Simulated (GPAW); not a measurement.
# How CdS (Hawleyite) absorbs and reflects light, part 2 of 2

Aim: the dielectric function of CdS (Hawleyite), and the optical constants that follow from it.

GPAW 26.7.0; DFT, LDA, plane-wave PAW (GPAW data sets), scalar-relativistic, RPA, optical limit.

So far. Step 2 (Ground state): There is a gap, 0.85 eV on this mesh (points off the mesh can give less), so no carriers' term is needed.

## Step 4: Dielectric function, RPA (continued)

The Im ε, E ∥ x has structure finer than the step of the table below, so its rows give means over 0.25 eV, whole bins alone (the curve runs from 0 to 14.0 eV). Peaks (eV: height): 0.845: 2.25, 1.626: 2.87, 3.636: 5.50, 4.068: 5.57, 5.816: 7.00, 7.496: 5.72.

Sum at mesh points, not converged in k; values under the direct gap are tails of Lorentzian lines. Table of Im ε, E ∥ x by photon energy; means over each step:

| photon energy (eV) | Im ε, E ∥ x |
| --- | --- |
| 0.25 | 0.126 |
| 0.50 | 0.416 |
| 0.75 | 1.58 |
| 1.00 | 1.37 |
| 1.25 | 0.818 |
| 1.50 | 1.97 |
| 1.75 | 2.13 |
| 2.00 | 1.76 |
| 2.25 | 1.95 |
| 2.50 | 2.29 |
| 2.75 | 2.73 |
| 3.00 | 3.26 |
| 3.25 | 3.25 |
| 3.50 | 4.31 |
| 3.75 | 4.87 |
| 4.00 | 5.15 |
| 4.25 | 4.77 |
| 4.50 | 3.91 |
| 4.75 | 4.36 |
| 5.00 | 5.11 |
| 5.25 | 5.06 |
| 5.50 | 6.26 |
| 5.75 | 6.79 |
| 6.00 | 6.41 |
| 6.25 | 5.42 |
| 6.50 | 4.68 |
| 6.75 | 4.44 |
| 7.00 | 4.84 |
| 7.25 | 5.03 |
| 7.50 | 5.56 |
| 7.75 | 4.97 |
| 8.00 | 4.66 |
| 8.25 | 4.58 |
| 8.50 | 3.75 |
| 8.75 | 2.90 |
| 9.00 | 2.56 |
| 9.25 | 2.29 |
| 9.50 | 1.98 |
| 9.75 | 1.73 |
| 10.00 | 1.65 |
| 10.25 | 1.58 |
| 10.50 | 1.50 |
| 10.75 | 1.49 |
| 11.00 | 1.40 |
| 11.25 | 1.46 |
| 11.50 | 1.45 |
| 11.75 | 1.35 |
| 12.00 | 1.18 |
| 12.25 | 1.13 |
| 12.50 | 1.15 |
| 12.75 | 1.09 |
| 13.00 | 0.951 |
| 13.25 | 0.839 |
| 13.50 | 0.811 |
| 13.75 | 0.925 |

The reflectivity at normal incidence, E ∥ x has structure finer than the step of the table below, so its rows give means over 0.5 eV, whole bins alone (the curve runs from 0 to 14.0 eV). Peaks (eV: height): 0.75: 22.6, 1.56: 22.8, 3.64: 26.5, 5.87: 31.3, 8.52: 40.1, 11.94: 23.2.

Sum at mesh points, not converged in k. Table of reflectivity at normal incidence, E ∥ x by photon energy; means over each step:

photon energy (eV), reflectivity at normal incidence, E ∥ x (%) and a bar from the least value:
```
      0.5       21.3 #########
      1.0       19.5 #######
      1.5       21.2 #########
      2.0       19.4 #######
      2.5       21.0 #########
      3.0       22.1 ##########
      3.5       24.3 #############
      4.0       24.0 ############
      4.5       21.2 #########
      5.0       23.8 ############
      5.5       27.3 ################
      6.0       30.5 ####################
      6.5       26.1 ###############
      7.0       25.2 ##############
      7.5       30.2 ####################
      8.0       32.7 #######################
      8.5       38.8 ##############################
      9.0       36.3 ###########################
      9.5       34.3 #########################
     10.0       28.4 ##################
     10.5       24.4 #############
     11.0       21.5 #########
     11.5       21.4 #########
     12.0       21.8 ##########
     12.5       19.2 ######
     13.0       19.9 #######
     13.5       13.8
```

The Im ε, E ∥ x has structure finer than the step of the table below, so its rows give means over 0.25 eV, whole bins alone (the curve runs from 0 to 14.0 eV). Peaks (eV: height): without local fields 0.845: 2.23, 1.626: 2.87, 3.636: 5.86, 4.024: 5.97, 5.816: 9.28, 7.381: 7.92; with local fields 0.845: 2.25, 1.626: 2.87, 3.636: 5.50, 4.068: 5.57, 5.816: 7.00, 7.496: 5.72.

Sum at mesh points, not converged in k; values under the direct gap are tails of Lorentzian lines. The Im ε, E ∥ x by photon energy; means over each step:

| photon energy (eV) | without local fields | with local fields |
| --- | --- | --- |
| 0.25 | 0.127 | 0.126 |
| 0.50 | 0.416 | 0.416 |
| 0.75 | 1.57 | 1.58 |
| 1.00 | 1.36 | 1.37 |
| 1.25 | 0.825 | 0.818 |
| 1.50 | 1.98 | 1.97 |
| 1.75 | 2.13 | 2.13 |
| 2.00 | 1.78 | 1.76 |
| 2.25 | 1.99 | 1.95 |
| 2.50 | 2.36 | 2.29 |
| 2.75 | 2.82 | 2.73 |
| 3.00 | 3.39 | 3.26 |
| 3.25 | 3.43 | 3.25 |
| 3.50 | 4.66 | 4.31 |
| 3.75 | 5.14 | 4.87 |
| 4.00 | 5.52 | 5.15 |
| 4.25 | 5.03 | 4.77 |
| 4.50 | 4.21 | 3.91 |
| 4.75 | 5.02 | 4.36 |
| 5.00 | 5.99 | 5.11 |
| 5.25 | 6.25 | 5.06 |
| 5.50 | 8.01 | 6.26 |
| 5.75 | 8.95 | 6.79 |
| 6.00 | 8.44 | 6.41 |
| 6.25 | 7.28 | 5.42 |
| 6.50 | 6.54 | 4.68 |
| 6.75 | 6.81 | 4.44 |
| 7.00 | 7.40 | 4.84 |
| 7.25 | 7.47 | 5.03 |
| 7.50 | 7.37 | 5.56 |
| 7.75 | 6.07 | 4.97 |
| 8.00 | 5.26 | 4.66 |
| 8.25 | 4.49 | 4.58 |
| 8.50 | 3.34 | 3.75 |
| 8.75 | 2.73 | 2.90 |
| 9.00 | 2.48 | 2.56 |
| 9.25 | 2.23 | 2.29 |
| 9.50 | 1.97 | 1.98 |
| 9.75 | 1.81 | 1.73 |
| 10.00 | 1.76 | 1.65 |
| 10.25 | 1.71 | 1.58 |
| 10.50 | 1.66 | 1.50 |
| 10.75 | 1.68 | 1.49 |
| 11.00 | 1.59 | 1.40 |
| 11.25 | 1.66 | 1.46 |
| 11.50 | 1.52 | 1.45 |
| 11.75 | 1.32 | 1.35 |
| 12.00 | 1.10 | 1.18 |
| 12.25 | 1.15 | 1.13 |
| 12.50 | 1.08 | 1.15 |
| 12.75 | 0.980 | 1.09 |
| 13.00 | 0.860 | 0.951 |
| 13.25 | 0.821 | 0.839 |
| 13.50 | 0.842 | 0.811 |
| 13.75 | 0.945 | 0.925 |

The loss function −Im 1/ε at q → 0, E ∥ x has structure finer than the step of the table below, so its rows give means over 0.5 eV, whole bins alone (the curve runs from 0 to 14.0 eV). Peaks (eV: height): 13.43: 1.26.

Sum at mesh points, not converged in k; values under the direct gap are tails of Lorentzian lines. Table of loss function −Im 1/ε at q → 0, E ∥ x by energy loss; means over each step:

| energy loss (eV) | loss function −Im 1/ε at q → 0, E ∥ x |
| --- | --- |
| 0.5 | 0.00935 |
| 1.0 | 0.0317 |
| 1.5 | 0.0367 |
| 2.0 | 0.0432 |
| 2.5 | 0.0470 |
| 3.0 | 0.0622 |
| 3.5 | 0.0711 |
| 4.0 | 0.103 |
| 4.5 | 0.118 |
| 5.0 | 0.111 |
| 5.5 | 0.113 |
| 6.0 | 0.149 |
| 6.5 | 0.203 |
| 7.0 | 0.192 |
| 7.5 | 0.183 |
| 8.0 | 0.209 |
| 8.5 | 0.228 |
| 9.0 | 0.320 |
| 9.5 | 0.409 |
| 10.0 | 0.541 |
| 10.5 | 0.627 |
| 11.0 | 0.687 |
| 11.5 | 0.681 |
| 12.0 | 0.818 |
| 12.5 | 0.872 |
| 13.0 | 1.04 |
| 13.5 | 1.16 |

Optical constants at common wavelengths, from n + ik = √ε:

| wavelength (nm) | n | k | R (%) | 1/α |
| --- | --- | --- | --- | --- |
| 1550 | 2.72 | 0.374 | 22.2 | 329 nm |
| 800 | 2.74 | 0.447 | 22.8 | 142 nm |
| 633 | 2.52 | 0.357 | 19.5 | 141 nm |
| 450 | 2.63 | 0.499 | 21.7 | 72 nm |
| 365 | 2.70 | 0.622 | 23.2 | 47 nm |
| 308 | 2.52 | 1.103 | 25.9 | 22 nm |
| 193 | 1.70 | 1.421 | 27.0 | 11 nm |

Below the direct gap, k and the depth come from the tails of the Lorentzian lines, not from transitions.

Rows near the edge hang on the gap, which this functional as a rule makes too small, and phonon-assisted absorption is left out.

## Step 5: Outcome

| Item | Value |
| --- | --- |
| electronic dielectric constant ε∞, mean over x, y and z (by symmetry where fewer were run) (RPA) | 6.91 |

**Reading.** At this level (LDA, RPA) CdS has ε∞ = 6.91 and n = 2.72 at 1550 nm. On the mesh the gap is 0.85 eV and the least direct gap 0.85 eV. Local fields change the static value along x from 7.55 to 6.91 (-8 %). Excitons and phonon-assisted transitions are missing; LDA gaps are as a rule too small, which pulls the onset down and ε∞ up. In this version of GPAW the matrix elements of the optical limit are incomplete, which can lower ε − 1 by up to a tenth where first-row anions or d states rule, and shift it by more in d metals. The sum runs over mesh points 0.19 Å⁻¹ apart with no interpolation, so peaks are partly noise of the mesh; over so small a direct gap single mesh points weigh heavily, so ε∞, n and their changes from run to run can be far off.

What the underlying runs cost (GPAW, LDA, CdS, 2 atoms, cutoff 500 eV), all on 1 thread of Arm Neoverse V1, shared host:

| run | k-mesh | local-field cutoff | wall time |
| --- | --- | --- | --- |
| SCF | 7×7×7 | – | 7.9 s |
| states at fixed density | 10×10×10 | – | 78 s |
| dielectric function | 10×10×10 | 50 eV | 10 s |

Each time is that of one step. Some steps read the files of earlier runs, which need not all be listed here.

[Machine, clock and banner lines and Python warnings are left out of the logs.]

[Logs are printed without paths, hosts, clocks, repeated set-up lines and the standing remarks that a program may print on its own settings, such as how far it seeks lower states.]

[Hosts, paths, dates, database ids (printed as entryN), source tags and the programs' standing remarks are cut or masked in the printed files.]
